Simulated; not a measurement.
## ZrSeS (model structure): second-harmonic generation and kin

Aim: the second-order susceptibility of ZrSeS (model structure), which has no centre of inversion. The structure is a model built here, which may or may not match a known phase.

Program: an electronic-structure code. Level of theory: DFT, PBE, plane-wave PAW, default files, scalar-relativistic, independent-particle optical response without local fields. Results are calculated unless marked as measured.

### Step 1. The structure

The cell holds 3 atoms: 1 Zr, 1 Se and 1 S. Cell: a = 3.611 Å, b = 3.611 Å, c = 29.845 Å, α = 90.0°, β = 90.0°, γ = 120.0°. All Ti replaced by Zr in a single layer of TiSeS. Vacuum lies along c. The height across the vacuum is the one that the program set for its solve, not the one typed.

### Step 2. Relaxation

The structure was built or cut out here, so it is relaxed before any spectrum is computed.

This step: DFT, PBE, plane-wave PAW, default files, scalar-relativistic, relaxation.

Contents of input.yaml:

```yaml
crystal:
  lattice:
    - [3.61058387, 0.0, 0.0]
    - [-1.80529194, 3.12685736, 0.0]
    - [0.0, 0.0, 18.92030911]
  atoms:
    - { symbol: Zr, position: [0.0, 0.0, 0.49288607] }
    - { symbol: Se, position: [0.66666667, 0.33333333, 0.57988003] }
    - { symbol: S, position: [0.33333333, 0.66666667, 0.42011997] }
  periodic: [true, true, false]
kpoints:
  mp_grid: { grid: [9, 9, 1] }
scf:
  occupations: { method: fermi_dirac, width: 0.05 }
hamiltonian:
  xc: pbe
  pseudopotentials: { kind: paw }
output:
  forces: true
  stress: true
relax:
  f_tol: 0.02
  max_steps: 50
  cell: {}
```

Command:

```sh
> dft run input.yaml --threads 4 --pin off --max-ram 8192MiB --backend cpu --events-out ev --progress --plain --runs-dir out
```

Numbers of over 12 decimals in the logs are rounded to 6 here.

What it wrote:

```text
[...]
F+E_penalty+E_count = -10559.35881468 eV   max|allowed force component| = 4.915e-3 eV/Å   (the final SCF, on the basis selected at the relaxed cell)
  cell:  # Å, volume = 361.8170 Å³
    - [3.741453, 2.9913847288998984e-9, 0]
    - [-1.870727, 3.240194, 0]
    - [0, 0, 29.845419]
  atoms:
    - { symbol: Zr, position: [-2.1015503545676866e-19, -1.0507751772838568e-19, 0.312660] }
    - { symbol: Se, position: [0.666667, 0.333333, 0.367571] }
    - { symbol: S, position: [0.333333, 0.666667, 0.266174] }
[key lines of the parts left out:]
SCF converged after 9 iterations
Free energy (F): -10559.358815 eV
Fermi energy:    -5.518600 eV
P = ½ c Tr σ = 0.0098 N/m
```

It took 15 s on 4 threads of Intel Xeon Platinum 8259CL at 2.50GHz (Skylake/Cascade Lake), shared host; peak memory 0.69 GiB.

With the open boundary the program solves in a cell lengthened to 29.8 Å along the normal; volumes below are of that cell.

Step by step:

| step | energy less that of the first step (eV) | largest force component (eV/Å) | volume (Å³) |
| --- | --- | --- | --- |
| 1 | 0.0000 | 0.8399 | 336.95 |
| 2 | -0.0784 | 0.8705 | 359.49 |
| 3 | -0.1256 | 0.0802 | 366.43 |
| 4 | -0.1286 | 0.0273 | 362.33 |
| 5 | -0.1286 | 0.0048 | 361.82 |
| 6* | -0.1293 | 0.0049 | 361.82 |

Relaxation steps marked * repeat the geometry before them on a plane-wave basis chosen anew for their cell, so energy and pressure can jump there.

The run keeps the 6 symmetry operations that it works with, so distortions that break them were not tested.

| cell as run | before | after | change |
| --- | --- | --- | --- |
| a (Å) | 3.611 | 3.741 | +3.6 % |
| b (Å) | 3.611 | 3.741 | +3.6 % |

Final coordinates:

```cif
data_structure
_symmetry_space_group_name_H-M 'P 1'
_symmetry_Int_Tables_number 1
_cell_length_a 3.7415
_cell_length_b 3.7415
_cell_length_c 29.8454
_cell_angle_alpha 90.000
_cell_angle_beta 90.000
_cell_angle_gamma 120.000
_cell_volume 361.82
loop_
_atom_site_label
_atom_site_type_symbol
_atom_site_fract_x
_atom_site_fract_y
_atom_site_fract_z
_atom_site_occupancy
Zr1 Zr 0.00000 0.00000 0.31266 1
Se2 Se 0.66667 0.33333 0.36757 1
S3 S 0.33333 0.66667 0.26617 1
```

The relaxation ends with a largest force component of 0.0049 eV/Å.

### Step 3. Ground state and bands

The self-consistent density comes first; it also tells whether there is a gap, which decides the occupations and the need for a Drude term.

This step: DFT, PBE, plane-wave PAW, default files, scalar-relativistic, ground state.

Contents of input.yaml:

```yaml
crystal:
  lattice:
    - [3.7414533623, 3.0e-09, 0.0]
    - [-1.8707266837, 3.2401936573, 0.0]
    - [0.0, 0.0, 29.8454194373]
  atoms:
    - { symbol: Zr, position: [0.0, 0.0, 0.3126602283] }
    - { symbol: Se, position: [0.6666666667, 0.3333333333, 0.367571236] }
    - { symbol: S, position: [0.3333333333, 0.6666666667, 0.2661739287] }
  periodic: [true, true, false]
kpoints:
  mp_grid: { grid: [8, 8, 1] }
  band_path:
    path:
      - [0.0, 0.0, 0.0]
      - [0.5, 0.0, 0.0]
      - [0.33333333, 0.33333333, 0.0]
      - [0.0, 0.0, 0.0]
    npoints: 20
scf:
  occupations: { method: fermi_dirac, width: 0.05 }
  n_extra_bands: 7
hamiltonian:
  xc: pbe
  pseudopotentials: { kind: paw }
output:
  forces: true
  stress: true
  populations: true
  write_bands: true
```

What it wrote:

```text
[...]
Crystal: 3 atoms, lattice volume = 361.817 Å³
Basis set: ecut = 420 eV, 7131 PW (Γ), exchange–correlation on 54×54×400 points (8 copies of the dense FFT grid, shifted against one another)
Bands: 24, of which v1, the nominal top of the filled ones, is band 17 counted from 1 (16 counted from 0)
[...]
k-points: 10 of 64 (time reversal used)
[...]
SCF 1 converged in 8 iterations: F = -10559.357278 eV  dr2 = 1.24e-8
[...]
SCF converged after 8 iterations
Free energy (F): -10559.357278 eV
[...]
Fermi energy:    -5.516385 eV
[...]
```

Elapsed: 7.7 s, on 4 threads; peak memory 0.82 GiB.

Numbers from this step:

```
free energy                  : -10559.3573 eV
Fermi energy                 : -5.516 eV
gap by band count            : 0.7345 eV
electrons                    : 34
symmetry operations          : 6
gap on the path              : 0.7345 eV
least direct gap on the path : 1.259 eV
```

There is a gap, 0.73 eV on the path. The cell is left with forces up to 0.01 eV/Å after its relaxation.

### Step 4. Spectrum

With the density converged, the vertical transitions are summed over the zone.

This step: DFT, PBE, plane-wave PAW, default files, scalar-relativistic, independent-particle optical response without local fields.

input.yaml, the sections that differ from step 3:

```yaml
kpoints:
  mp_grid: { grid: [8, 8, 1] }
scf:
  occupations: { method: fixed }
output:
  optics:
    e_range: [0, 15]
    de: 0.05
    sigma: 0.1
    nscf_kmesh: { grid: [15, 15, 1] }
    bands: { spectra_wanted_up_to: 15 }
# crystal, hamiltonian: as in step 3
```

What it wrote:

```text
[...]
Crystal: 3 atoms, lattice volume = 361.817 Å³
Basis set: ecut = 420 eV, 7131 PW (Γ)
Bands: 21, of which v1, the nominal top of the filled ones, is band 17 counted from 1 (16 counted from 0)
Symmetry: 6 space group operations
[...]
k-points: 10 of 64 (time reversal used)
[...]
SCF iter   1: F=—  HF=-10559.358267 eV  |F-HF|=—  |Δ(HF+E_count)|=         —  Δρ=8.87e-4  dr2=1.64e-2  ethr=1.77e-3  ⟨swp⟩=6.6  Hψ=1102  notcnv=0  defer=20
[...]
SCF iter  13: F=-10559.357337 eV  HF=-10559.357337 eV  |F-HF|=3.64e-12  |Δ(HF+E_count)|=  1.46e-11  Δρ=1.18e-8  dr2=4.01e-13  ethr=1.00e-12  ⟨swp⟩=2.5  Hψ=571  notcnv=0
SCF 1 converged in 13 iterations: F = -10559.357337 eV  dr2 = 4.01e-13
[...]
NSCF: frozen V_eff on 27 k-points
[...]
output.optics: what the bands over the 78 summed would add to eps1, eps2 and the energy-loss function is held between a lower and an upper bound (5 Lanczos steps). eps1, eps2 and their loss function (loss_summed_bands) are given on every row as the summed bands alone make them. Along an axis, on a row where the two bounds hold the loss function to about 1 % of the greater of itself and 0.5 % of |1/eps|, its cell (loss_completed) is given, with the completed eps1 and eps2 that it is formed of (a cell that is left empty reads nan in the table and null in the record). The two bounds hold it so along every axis on all 301 rows up to 15.000 eV. [rest of the remark cut]
SCF converged after 13 iterations
Free energy (F): -10559.357337 eV
[...]
Internal energy: -10559.357337 eV  (E = F + TS)
E sigma→0 (E₀):  -10559.357337 eV
Fermi energy:    -5.866448 eV
[...]
--- Band table (eV; the first three rows and the last of 10) ---
  k-point 0: bands = [... 13 lower, -8.7058, -6.9783, -5.8664, -5.8664, -4.6072, -4.6072, -3.8052, -1.1428]
  k-point 1: bands = [... 13 lower, -8.6323, -6.9384, -6.6156, -6.2888, -4.5435, -4.1083, -3.5389, -1.7977]
  k-point 2: bands = [... 13 lower, -8.5114, -8.2548, -6.7536, -6.6127, -4.7974, -3.4853, -3.1790, -1.8514]
  k-point 9: bands = [... 13 lower, -8.7964, -8.0287, -8.0110, -7.5407, -4.0581, -3.3115, -3.0509, -1.4570]
```

Run time: 49 s. Hardware: 4 threads; peak memory 1.6 GiB.

The column dr2 measures how far the density is from self-consistency, as an energy; F and HF (Harris–Foulkes) agree once it is small.

Numbers from this step:

```
static polarisability along x                         : 6.470 Å
onset (0.5 % absorbance, or the direct gap if higher) : 1.259 eV
strongest absorbance peak                             : 1.940 eV
peak absorbance                                       : 18.85 %
least direct gap on the mesh                          : 1.259 eV
bands summed                                          : 78
spectra valid up to                                   : 21.22 eV
program's estimate of the k-sum error in Im epsilon   : 0.05 %
electrons in the f-sum                                : 20.93
```

The absorbance of the free sheet, E ∥ x or y has structure finer than the step of the table below, so its rows give means over 0.5 eV, whole bins alone (the curve runs from 0 to 15 eV). Peaks (eV: height): 1.95: 18.8, 4.00: 8.95, 5.40: 17.8, 7.30: 9.12, 8.65: 12.6, 12.25: 10.9.

The absorbance of the free sheet, E ∥ x or y by photon energy; means over each step:

photon energy (eV), absorbance of the free sheet, E ∥ x or y (%) and a bar:
```
      0.5        0.0 
      1.0        0.2 
      1.5        4.5 ########
      2.0       14.4 ###########################
      2.5        5.4 ##########
      3.0        2.8 #####
      3.5        4.2 ########
      4.0        8.2 ###############
      4.5       10.2 ###################
      5.0       14.8 ###########################
      5.5       16.2 ##############################
      6.0       13.7 #########################
      6.5        8.2 ###############
      7.0        6.6 ############
      7.5        8.1 ###############
      8.0        7.4 ##############
      8.5        9.2 #################
      9.0        9.4 #################
      9.5        8.6 ################
     10.0        9.0 #################
     10.5        7.6 ##############
     11.0        7.4 ##############
     11.5        8.5 ################
     12.0        8.3 ###############
     12.5        8.7 ################
     13.0        8.2 ###############
     13.5        5.7 ###########
     14.0        5.1 #########
     14.5        5.7 ###########
```

### Step 5. Second-order susceptibility

The static χ(2) follows from first-order wave functions by the 2n+1 theorem, local fields included.

This step: DFT, PBE, plane-wave PAW, default files, scalar-relativistic, static second-order response by perturbation theory.

Edit input.yaml of step 4 so:

```diff
@@ -17,8 +17,3 @@
   pseudopotentials: { kind: paw }
-output:
-  optics:
-    e_range: [0, 15]
-    de: 0.05
-    sigma: 0.1
-    nscf_kmesh: { grid: [15, 15, 1] }
-    bands: { spectra_wanted_up_to: 15 }
+dielectric:
+  raman: true
```

What it wrote:

```text
[...]
Crystal: 3 atoms, lattice volume = 361.817 Å³
Basis set: ecut = 420 eV, 7131 PW (Γ), exchange–correlation on 54×54×400 points (8 copies of the dense FFT grid, shifted against one another)
Bands: 21, of which v1, the nominal top of the filled ones, is band 17 counted from 1 (16 counted from 0)
[...]
k-points: 21 of 64 (irreducible under 2 space group operations, time reversal used)
[...]
SCF 1 converged in 10 iterations: F = -10559.357273 eV  dr2 = 1.35e-11
[...]
DFPT response loops at Γ: preconditioner auto → none (the input reference at scf.mixing.eps_inf says where Resta's filter doesn't serve); β = 0.50; Broyden in place of MSR1
[...]
Bands: 18, of which v1, the nominal top of the filled ones, is band 17 counted from 1 (16 counted from 0)
k-points: 136
[...]
SCF 1 converged in 7 iterations: F = -10559.354749 eV  dr2 = 7.93e-11
[...]
SCF converged after 10 iterations
Free energy (F): -10559.357273 eV
[...]
Fermi energy:    -5.866523 eV
[...]
ε∞ (high-frequency dielectric tensor):
[...]
α∞ (the layer's polarisability for a field applied outside it; Å, Gaussian; ε∞ is over the cell's 29.845 Å):
[...]
solved inside a basis spanned on kpoints, on 16×16×2 k-points transformed towards the longest dipole: ε∞ is read to err by 1.3e-2, Z* by 6.1e-2 e (field_mesh: kpoints solves on kpoints); Z* is corrected for what the basis lacks
[...]
```

The job ended after 9.7 min (4 threads; peak memory 2.8 GiB).

Read-outs, printed or worked out from the files:

- largest chi(2) component at low energy: 169.7 nm pm/V

Static second-order susceptibility; symmetry ties some of these components together, cell value times cell height. Chi2, by row:

| component | χ(2) (nm·pm/V) |
| --- | --- |
| xxy | 169.7 |
| xxz | 8.8 |
| yyy | -169.7 |
| yyz | 8.8 |

### Step 6. Results

- gap on the path: 0.735 eV
- least direct gap on the path: 1.26 eV
- static polarisability along x: 6.47 Å
- onset (0.5 % absorbance, or the direct gap if higher): 1.26 eV
- strongest absorbance peak: 1.94 eV
- peak absorbance: 18.9 %
- largest chi(2) component at low energy (second-order susceptibility): 170 nm pm/V

**Reading.** The largest component at low energy is 170 nm pm/V. In the base spectrum excitons and phonon-assisted transitions are missing, and so are local fields; PBE gaps are as a rule too small, which pulls the onset down and the polarisability up. In the base run ε includes the program's bounded estimate of what the bands above those summed add. In the base run the cell is 29.8 Å high, and the in-plane polarisability is (ε − 1) times that height over 4π; a run in another cell uses its own height.

[Logs are printed without paths, hosts, clocks, repeated set-up lines and the standing remarks that a program may print on its own settings, such as how far it seeks lower states.]

[Hosts, paths, dates, database ids (printed as entryN), source tags and the programs' standing remarks are cut or masked in the printed files.]
